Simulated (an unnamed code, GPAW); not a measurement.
# Sn2SeS (model structure): what the settings do to the optical spectrum

How far do the settings move the optical read-outs of Sn2SeS (model structure)? The cell was made here by substitution or stacking, whether or not such a phase is known. The cell is first relaxed with the unnamed code.

Calculated with GPAW 26.7.0; DFT, PBE, plane-wave PAW (GPAW data sets), scalar-relativistic, RPA, optical limit.

**1. Set-up**

The cell holds 4 atoms: 2 Sn, 1 Se and 1 S. Cell: a = 4.454 Å, b = 4.097 Å, c = 29.813 Å, α = 90.0°, β = 90.0°, γ = 90.0°. The S of the upper face replaced by Se in a single layer of SnS. Vacuum lies along c. The height across the vacuum is the one that the program set for its solve, not the one typed.

**2. Relaxation**

Spectra hang on bond lengths, so the cell is first brought to its minimum.

This step: DFT, PBE, plane-wave PAW, default files, scalar-relativistic, relaxation (unnamed code).

Contents of input.yaml:

```yaml
crystal:
  lattice:
    - [4.45389549, 0.0, 0.0]
    - [0.0, 4.09729611, 0.0]
    - [0.0, 0.0, 18.92544]
  atoms:
    - { symbol: Sn, position: [0.0, 0.0, 0.57942667] }
    - { symbol: Sn, position: [0.5, 0.5, 0.42057333] }
    - { symbol: Se, position: [0.5991, 0.5, 0.56130328] }
    - { symbol: S, position: [0.0991, 0.0, 0.43869672] }
  periodic: [true, true, false]
kpoints:
  mp_grid: { grid: [5, 6, 1] }
scf:
  occupations: { method: fermi_dirac, width: 0.05 }
hamiltonian:
  xc: pbe
output:
  forces: true
  stress: true
relax:
  f_tol: 0.02
  max_steps: 50
  cell: {}
```

On the command line:

```console
$ dft run input.yaml --threads 1 --pin off --max-ram 4096MiB --backend cpu --events-out ev --progress --plain --runs-dir out
```

Numbers of over 12 decimals in the logs are rounded to 6 here.

Log:

```text
[...]
F+E_penalty+E_count = -18421.14744499 eV   max|allowed force component| = 1.694e-2 eV/Å   (the final SCF, on the basis selected at the relaxed cell)
  cell:  # Å, volume = 552.8003 Å³
    - [4.458276, 0.0, 0]
    - [0.0, 4.159101, 0.0]
    - [0, 0.0, 29.812739]
  atoms:
    - { symbol: Sn, position: [0.025793, 0.0, 0.363615] }
    - { symbol: Sn, position: [0.490096, 0.500000, 0.269253] }
    - { symbol: Se, position: [0.587831, 0.500000, 0.359573] }
    - { symbol: S, position: [0.094480, 0.0, 0.277181] }
[key lines of the parts left out:]
SCF converged after 7 iterations
Free energy (F): -18421.147445 eV
Fermi energy:    -3.858879 eV
P = ½ c Tr σ = -0.0048 N/m
```

Run time: 1.8 min. Hardware: 1 thread of Arm Neoverse V2, shared host; peak memory 0.62 GiB.

With the open boundary the program solves in a cell lengthened to 29.8 Å along the normal; volumes below are of that cell.

The steps of the relaxation:

```
step  energy less that of the first step (eV)  largest force component (eV/Å)  volume (Å³)
   1                                   0.0000                          0.5027       544.05
   2                                  -0.0471                          0.3372       549.00
   3                                  -0.0654                          0.1292       551.49
   4                                  -0.0710                          0.0393       551.83
   5                                  -0.0720                          0.0196       552.10
   6                                  -0.0726                          0.0170       552.80
  7*                                  -0.0728                          0.0169       552.80
```

Relaxation steps marked * repeat the geometry before them on a plane-wave basis chosen anew for their cell, so energy and pressure can jump there.

The run keeps the 2 symmetry operations that it works with, so distortions that break them were not tested.

```
cell as run  before  after  change
      a (Å)   4.454  4.458  +0.1 %
      b (Å)   4.097  4.159  +1.5 %
```

The atoms that moved most (Å, along periodic axes as changes of fractional coordinates times the final cell, across vacuum about the mean position):

```csv
atom,dx,dy,dz,length
Sn1,0.115,0.000,-0.126,0.170
Se3,-0.050,0.000,0.097,0.109
Sn2,-0.044,0.000,0.068,0.081
S4,-0.021,0.000,-0.039,0.044
```

Final coordinates:

```
Sn Se S
1.0
     4.45828    0.00000    0.00000
     0.00000    4.15910    0.00000
     0.00000    0.00000   29.81274
Sn Se S
2 1 1
Direct
  0.02579 0.00000 0.36361
  0.49010 0.50000 0.26925
  0.58783 0.50000 0.35957
  0.09448 0.00000 0.27718
```

The relaxation ends with a largest force component of 0.017 eV/Å.

**3. Ground state**

The self-consistent density comes first; it also tells whether there is a gap, which decides the occupations and the need for a Drude term.

This step: DFT, PBE, plane-wave PAW (GPAW data sets), scalar-relativistic, ground state (GPAW 26.7.0).

The cell differs from the one that the last finished run ended in (c 29.813 → 18.925 Å).

Contents of gs.py:

```python
from ase import Atoms
from ase.dft.bandgap import bandgap
from gpaw import GPAW, PW, FermiDirac

atoms = Atoms(['Sn', 'Sn', 'Se', 'S'],
              cell=[[4.458275579400, 0.000000000000, 0.000000000000],
                    [0.000000000000, 4.159101157900, 0.000000000000],
                    [0.000000000000, 0.000000000000, 18.925440000000]],
              scaled_positions=[[0.025792780100, 0.000000000000, 0.574322996200],
                                [0.490096369900, 0.500000000000, 0.425677003800],
                                [0.587831187800, 0.500000000000, 0.567955740500],
                                [0.094479662100, 0.000000000000, 0.438166856300]],
              pbc=[True, True, False])
atoms.calc = GPAW(mode=PW(400), xc='PBE', kpts={'size': (5, 6, 1), 'gamma': True},
                  occupations=FermiDirac(0.05), maxiter=150, txt='gs.txt')
print('energy (eV)', atoms.get_potential_energy())
print('Fermi level (eV)', atoms.calc.get_fermi_level())
print('valence electrons', atoms.calc.get_number_of_electrons())
print('gap (eV)', bandgap(atoms.calc, output=None)[0])
print('direct gap (eV)', bandgap(atoms.calc, direct=True, output=None)[0])
atoms.calc.write('gs.gpw')
```

On the command line:

```console
$ OMP_NUM_THREADS=1 python gs.py
```

Log:

```text
__  _  _
 | _ |_)|_||  |
 |__||  | ||/\| - 26.7.0

Versions:
  Python: 3.12.14
  ASE:    3.29.0
  Numpy:  2.5.5
  Scipy:  1.18.1
  Libxc:  7.0.0

Input parameters:
  mode=PW(ecut=400.0),
  kpts=MonkhorstPack(size=(5, 6, 1), gamma=True),
  maxiter=150,
  occupations=Occupations(name='fermi-dirac', width=0.05, fixmagmom=False),
  xc=XC(name='PBE')

Diagonalizing LCAO Hamiltonian
Converting LCAO to pw mode
[...]
|         24 |         2.757 |     0.000 |
|         25 |         3.173 |     0.000 |

Gap: 1.272 eV
Transition (v -> c):
  (s=0, k=8, n=19, [0.40, 0.00, 0.00]) -> (s=0, k=3, n=20, [0.00, 0.50, 0.00])
Direct/indirect transitions are different
Direct gap: 1.293 eV
Transition at: (s=0, k=8, n=19, [0.40, 0.00, 0.00])
vacuum-level: 2.987  # V

--- standard output ---
energy (eV) -17.000724
Fermi level (eV) -0.879713
valence electrons 40.0
gap (eV) 1.271759
direct gap (eV) 1.292709
[key lines of the parts left out:]
Converged in 10 steps
Free energy:     -17.000724
dipole moment: (-20.271360, -27.450882, -0.004654)  # |e|*Ang
```

This step gave:

* energy: -17.00 eV
* Fermi energy: -0.8797 eV
* gap on the k-mesh: 1.272 eV
* direct gap on the mesh: 1.293 eV
* electrons: 40

There is a gap, 1.27 eV on this mesh (points off the mesh can give less), so no carriers' term is needed.

**4. Bands for the response**

At the fixed density, many empty bands are solved on the mesh of the response, since the spectrum sums over them.

This step: DFT, PBE, plane-wave PAW (GPAW data sets), scalar-relativistic, bands at fixed density (GPAW 26.7.0).

Contents of nscf.py:

```python
from ase.dft.bandgap import bandgap
from gpaw import GPAW, FermiDirac

calc = GPAW('gs.gpw').fixed_density(kpts={'size': (14, 15, 1), 'gamma': True}, nbands=80, convergence={'bands': 74},
                                    occupations=FermiDirac(0.001), txt='nscf.txt')
print('gap (eV)', bandgap(calc, output=None)[0])
print('direct gap (eV)', bandgap(calc, direct=True, output=None)[0])
print('top band over the Fermi level (eV)', min(calc.get_eigenvalues(kpt=k)[73] for k in range(len(calc.get_ibz_k_points()))) - calc.get_fermi_level())
calc.write('full.gpw', mode='all')
```

On the command line:

```console
$ OMP_NUM_THREADS=1 python nscf.py
```

Log:

```text
Diagonalizing LCAO Hamiltonian
Converting LCAO to pw mode
convergence criteria:
- Maximum integral of absolute [eigenst]ate change: 4e-08 eV^2 / valence electron
maximum number of iterations: 150

SCF iterations
|iter     |      energy | eigst |  dens |
|iter:   1||             | +3.44 |       |
|iter:   2||             | +2.12 |       |
|iter:   3||             | +1.37 |       |
[...]
|iter:  19||             | -6.81 |       |
|iter:  20||             | -7.14 |       |
|iter:  21||             | -7.50c|       |
SCF steps: 21
  __  _  _
 | _ |_)|_||  |
 |__||  | ||/\| - 26.7.0

Versions:
  Python: 3.12.14
  ASE:    3.29.0
  Numpy:  2.5.5
  Scipy:  1.18.1
  Libxc:  7.0.0

Input parameters:
  mode=PW(ecut=400.0),
  convergence={'bands': 74},
  gpts=array([21, 20, 90]),
  kpts=MonkhorstPack(size=(14, 15, 1), gamma=True),
  maxiter=150,
  nbands=80,
  occupations=Occupations(name='fermi-dirac', width=0.001, fixmagmom=False),
  parallel={},
  xc=XC(name='PBE')

--- standard output ---
gap (eV) 1.204492
direct gap (eV) 1.333741
top band over the Fermi level (eV) 16.123568
```

Read-outs, printed or worked out from the files:

- gap on the k-mesh: 1.204 eV
- direct gap on the mesh: 1.334 eV

**5. Dielectric function, RPA**

Transitions between filled and empty bands, summed over the zone, give the optical response, so mesh, band count and broadening shape it.

The induced potential is part of this response.

This step: DFT, PBE, plane-wave PAW (GPAW data sets), scalar-relativistic, RPA, optical limit (GPAW 26.7.0).

Contents of df.py:

```python
from gpaw.response.df import DielectricFunction

df = DielectricFunction('full.gpw', frequencies={'type': 'nonlinear', 'domega0': 0.03, 'omega2': 8},
                        ecut=50,
                        eta=0.05,
                        nbands=74,
                        truncation='2D',
                        txt='df.txt')
for direction in ['x', 'y', 'z']:
    df.get_polarizability(xc='RPA', direction=direction, filename=f'df_{direction}.csv')
```

On the command line:

```console
$ OMP_NUM_THREADS=1 python df.py
```

Log:

```text
Using integrator: PointIntegrator
NonLinearFrequencyDescriptor(from 0.000 to 39.674 eV, 434 points)
Nonperiodic BCs:  [False False  True]
Using integrator: PointIntegrator
NonLinearFrequencyDescriptor(from 0.000 to 39.674 eV, 434 points)
Nonperiodic BCs:  [False False  True]

Calculating chi0 body with:
    Ground state adapter containing:
    Number of spins: 1
    Number of kpoints: 210
    Number of irreducible kpoints: 64
    Number of completely occupied states: 20
    Number of partially occupied states: 20

    Linear response parametrization:
    q_c: [0.0, 0.0, 0.0]
[...]
Calculating chi0 optical extensions with:
    Ground state adapter containing:
    Number of spins: 1
    Number of kpoints: 210
    Number of irreducible kpoints: 64
    Number of completely occupied states: 20
    Number of partially occupied states: 20

    Linear response parametrization:
    Number of frequency points: 434
    Planewave cutoff: 50.0
    Number of bands: 74
    Number of planewaves: 301
    Broadening (eta): 0.05
Integrating chi0 head and wings.

Symmetries of q_c:
    Direct symmetries (Uq -> q): 2
    Indirect symmetries (TUq -> q): 2
In total 4 allowed symmetries.

64 groups of equivalent kpoints. 69.523810% reduction.

Integral kind: spectral function wings
```

Read-outs, printed or worked out from the files:

* static polarisability along x: 6.470 Å

The absorbance of the free sheet has structure finer than the step of the table below, so its rows give means over 0.5 eV, whole bins alone (the curve runs from 0 to 16.0 eV). Peaks (eV: height): E ∥ x 2.24: 18.8, 3.02: 16.7, 3.30: 14.7, 4.29: 12.2, 5.03: 8.83, 8.96: 6.35; E ∥ y 2.28: 18.0, 2.90: 17.5, 3.55: 15.9, 3.89: 14.2, 4.38: 11.8, 6.66: 8.74, 7.97: 7.77.

Sum at mesh points, not converged in k; values under the direct gap are tails of Lorentzian lines. Absorbance of the free sheet against photon energy; means over each step:

```csv
photon energy (eV),E ∥ x (%),E ∥ y (%)
0.5,0.0225,0.0202
1.0,0.239,0.132
1.5,2.99,3.05
2.0,7.95,8.25
2.5,15.4,14.7
3.0,13.8,14.7
3.5,13.0,12.9
4.0,10.1,11.1
4.5,9.52,10.1
5.0,7.36,8.26
5.5,6.79,7.59
6.0,6.14,7.67
6.5,6.45,7.50
7.0,6.45,6.15
7.5,4.80,4.95
8.0,5.40,6.30
8.5,4.77,5.52
9.0,5.58,5.59
9.5,5.42,4.77
10.0,4.86,4.05
10.5,4.90,3.91
11.0,5.07,3.86
11.5,4.80,3.62
12.0,4.08,3.64
12.5,3.74,3.18
13.0,3.05,2.68
13.5,2.55,2.34
14.0,2.23,2.09
14.5,2.18,2.08
15.0,1.93,2.03
15.5,1.85,1.78
```

**6. Fewer bands**

Transitions reach only as high as the empty bands summed, and the bands left out also lower the static response.

df.py, as its differences from that of step 5:

```diff
@@ -5,6 +5,6 @@
                         eta=0.05,
-                        nbands=74,
+                        nbands=38,
                         truncation='2D',
                         txt='df.txt')
-for direction in ['x', 'y', 'z']:
+for direction in ['x']:
     df.get_polarizability(xc='RPA', direction=direction, filename=f'df_{direction}.csv')
```

On the command line:

```console
$ OMP_NUM_THREADS=1 python df.py
```

Log:

```text
Using integrator: PointIntegrator
NonLinearFrequencyDescriptor(from 0.000 to 31.481 eV, 400 points)
Nonperiodic BCs:  [False False  True]
Using integrator: PointIntegrator
NonLinearFrequencyDescriptor(from 0.000 to 31.481 eV, 400 points)
Nonperiodic BCs:  [False False  True]

Calculating chi0 body with:
    Ground state adapter containing:
    Number of spins: 1
    Number of kpoints: 210
    Number of irreducible kpoints: 64
    Number of completely occupied states: 20
    Number of partially occupied states: 20

    Linear response parametrization:
    q_c: [0.0, 0.0, 0.0]
[...]
Calculating chi0 optical extensions with:
    Ground state adapter containing:
    Number of spins: 1
    Number of kpoints: 210
    Number of irreducible kpoints: 64
    Number of completely occupied states: 20
    Number of partially occupied states: 20

    Linear response parametrization:
    Number of frequency points: 400
    Planewave cutoff: 50.0
    Number of bands: 38
    Number of planewaves: 301
    Broadening (eta): 0.05
Integrating chi0 head and wings.

Symmetries of q_c:
    Direct symmetries (Uq -> q): 2
    Indirect symmetries (TUq -> q): 2
In total 4 allowed symmetries.

64 groups of equivalent kpoints. 69.523810% reduction.

Integral kind: spectral function wings
```

Read-outs, printed or worked out from the files:

- static polarisability along x: 6.405 Å

The runs together. The absorbance of the free sheet by photon energy; read off at these points:

| photon energy (eV) | base run (%) | fewer bands (%) |
| --- | --- | --- |
| 0.00 | 0 | 0 |
| 0.50 | 0.0193 | 0.0192 |
| 1.00 | 0.149 | 0.147 |
| 1.50 | 3.27 | 3.23 |
| 2.00 | 6.88 | 6.78 |
| 2.24 | 18.6 | 18.3 |
| 2.50 | 15.1 | 15.1 |
| 2.59 | 16.5 | 16.5 |
| 3.00 | 16.5 | 16.3 |
| 3.30 | 14.6 | 14.6 |
| 3.50 | 13.0 | 12.9 |
| 4.00 | 9.14 | 9.11 |
| 4.29 | 12.2 | 12.1 |
| 4.50 | 9.50 | 9.46 |
| 5.00 | 8.50 | 8.47 |
| 5.50 | 6.95 | 7.03 |
| 6.00 | 5.60 | - |
| 6.50 | 6.38 | - |
| 7.00 | 6.08 | - |
| 7.50 | 4.21 | - |
| 8.00 | 6.21 | - |
| 8.50 | 5.15 | - |
| 9.00 | 6.00 | - |
| 9.50 | 5.91 | - |
| 10.00 | 4.78 | - |
| 10.50 | 4.67 | - |
| 11.00 | 5.45 | - |
| 11.50 | 4.85 | - |
| 12.00 | 4.23 | - |
| 12.50 | 3.79 | - |
| 13.00 | 3.00 | - |
| 13.50 | 2.58 | - |
| 14.00 | 2.18 | - |
| 14.50 | 2.30 | - |
| 15.00 | 1.99 | - |
| 15.50 | 1.91 | - |
| 16.00 | 1.74 | - |

The static polarisability goes from 6.47 to 6.41 Å.

(Part 1 of 2 ends here.)

[Machine, clock and banner lines and Python warnings are left out of the logs.]

[Logs are printed without paths, hosts, clocks, repeated set-up lines and the standing remarks that a program may print on its own settings, such as how far it seeks lower states.]

[Hosts, paths, dates, database ids (printed as entryN), source tags and the programs' standing remarks are cut or masked in the printed files.]
